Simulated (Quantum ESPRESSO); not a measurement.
## KI: pressure against volume, fitted and tested on a withheld row

System: KI, 1 K and 1 I in the cell, space group Fm-3m. From the study “KI (Fm-3m): phonons against volume”.

Method: DFT PBE, scalar-relativistic, plane waves, GBRV ultrasoft pseudopotentials (Quantum ESPRESSO 7.5). Settings shared by all rows: cutoff 40 Ry, 6×6×6 k-mesh, fixed occupations, SCF threshold 1.00e-12 Ry. The printed pressures lie 0.45 GPa below −dE/dV of the same runs on average, in a series that spans 1.1 GPa: energy and stress disagree, as they do when the basis is incomplete, so the pressures are not converged, and volume, bulk modulus and expansion from the fit are rough. The supercell is 8.4 Å across at its narrowest and was not tested against a larger one: only its own wavevectors are exact, and acoustic branches between them, with the entropy at low temperature, can be off.

Each row is one run; the cell is scaled evenly and the fractional positions agree within 0.0002.

The table, with one value held back (times on 8 MPI ranks of Intel Xeon Platinum 8488C (Sapphire Rapids), shared host):

```tsv
volume (Å³/atom)	pressure (GPa)	time
43.565	0.281	9.8 s
44.454	?	7.8 s
45.343	-0.215	7.1 s
46.232	-0.425	8.4 s
47.121	-0.610	8.4 s
48.232	-0.815	11 s
```

**Question.** Choose a law, fit it, and give the withheld pressure (volume = 44.454 Å³/atom).

**Law.** The bulk modulus is B = −dP/d ln V, and it changes with volume, so the pressure is fitted as a parabola in u = ln(V/46.232). In symbols, P = c0 + c1 u + c2 u², with pressure in GPa.

**Fit.** Least squares on 5 rows gives c0 = -0.42453, c1 = -10.3143 and c2 = 26.1838.

```tsv
volume (Å³/atom)	u	computed	fit	computed − fit
43.565	-0.059418	0.281	0.2808	0.0002
45.343	-0.019416	-0.215	-0.2144	-0.0006
46.232	0	-0.425	-0.4245	-0.0005
47.121	0.019047	-0.610	-0.6115	0.0015
48.232	0.042351	-0.815	-0.8144	-0.0006
```

At V = 46.232, where u = 0, the slope gives B = −dP/d ln V = 10.3 GPa. The fit crosses zero pressure at u = -0.0376, V = 44.53 Å³/atom.

**Prediction.** At volume = 44.454 Å³/atom, u = -0.039217, so the law predicts 0.0202 GPa. The computed value is 0.019 GPa, 0.0012 below the prediction. The row lies between fitted rows, so this is an interpolation. The miss is 1.5 times the rms residual of the fit, 0.0008.

[Logs are printed without paths, hosts, clocks, repeated set-up lines and the standing remarks that a program may print on its own settings, such as how far it seeks lower states.]

[Hosts, paths, dates, database ids (printed as entryN), source tags and the programs' standing remarks are cut or masked in the printed files.]

[A step with changed settings may run another functional than the one named; its input shows which.]
